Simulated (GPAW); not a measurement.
```xyz
4
Lattice="3.863 0.000 0.000 -1.932 3.346 0.000 0.000 0.000 6.341" Properties=species:S:1:pos:R:3 pbc="T T T" subject="AlP (P6_3mc): one start, several treatments of the self-energy" method="DFT, LDA, plane waves, PAW (and 3 further levels or steps)" program="GPAW 26.7.0" settings_of_one_run="cutoff 450 eV, GPAW PAW setups 1.2.1 data release, 3×3×2 k-mesh, nbands 386" cost="6 runs, 3.5 min in all on 4 MPI ranks of Arm Neoverse V2, shared host (the runs of this entry)" notes="The cell and positions are those that the Materials Project relaxed with its own functionals (PBE, PBE+U or r2SCAN), kept fixed. This is not the form that AlP usually takes at ambient conditions. Bands and cutoff are finite, so the gap is not at the basis limit. The miss can reach some tenths of an eV and take either sign; the mesh is an error of its own. The program warns of a poor linear fit in the extrapolation of some level, so the extrapolated values are rough. The 3×3×2 mesh is coarse for this cell, which bears on the long-range parts of exchange and screening." g0w0_godby_needs_plasmon_pole="2.821 eV" one_shot_hse06="3.038 eV" g0w0_extrapolated_in_the_cutoff="3.023 eV" one_shot_pbe0="3.680 eV" g0w0_full_frequency_hilbert_transform="2.865 eV" known_limits="not at the basis limit; coarse k mesh"
Al    0.000    2.231    0.000
Al    1.932    1.115    3.171
P     0.000    2.231    2.378
P     1.932    1.115    5.548
```

[Paths, hosts, dates, memory and timing lines, banners, echoed tables and standing remarks are left out of the program output.]

[Logs are printed without paths, hosts, clocks, repeated set-up lines and the standing remarks that a program may print on its own settings, such as how far it seeks lower states.]

[Runs of the session that timed out or met a known fault of the program may be left out.]

[Hosts, paths, dates, database ids (printed as entryN), source tags and the programs' standing remarks are cut or masked in the printed files.]
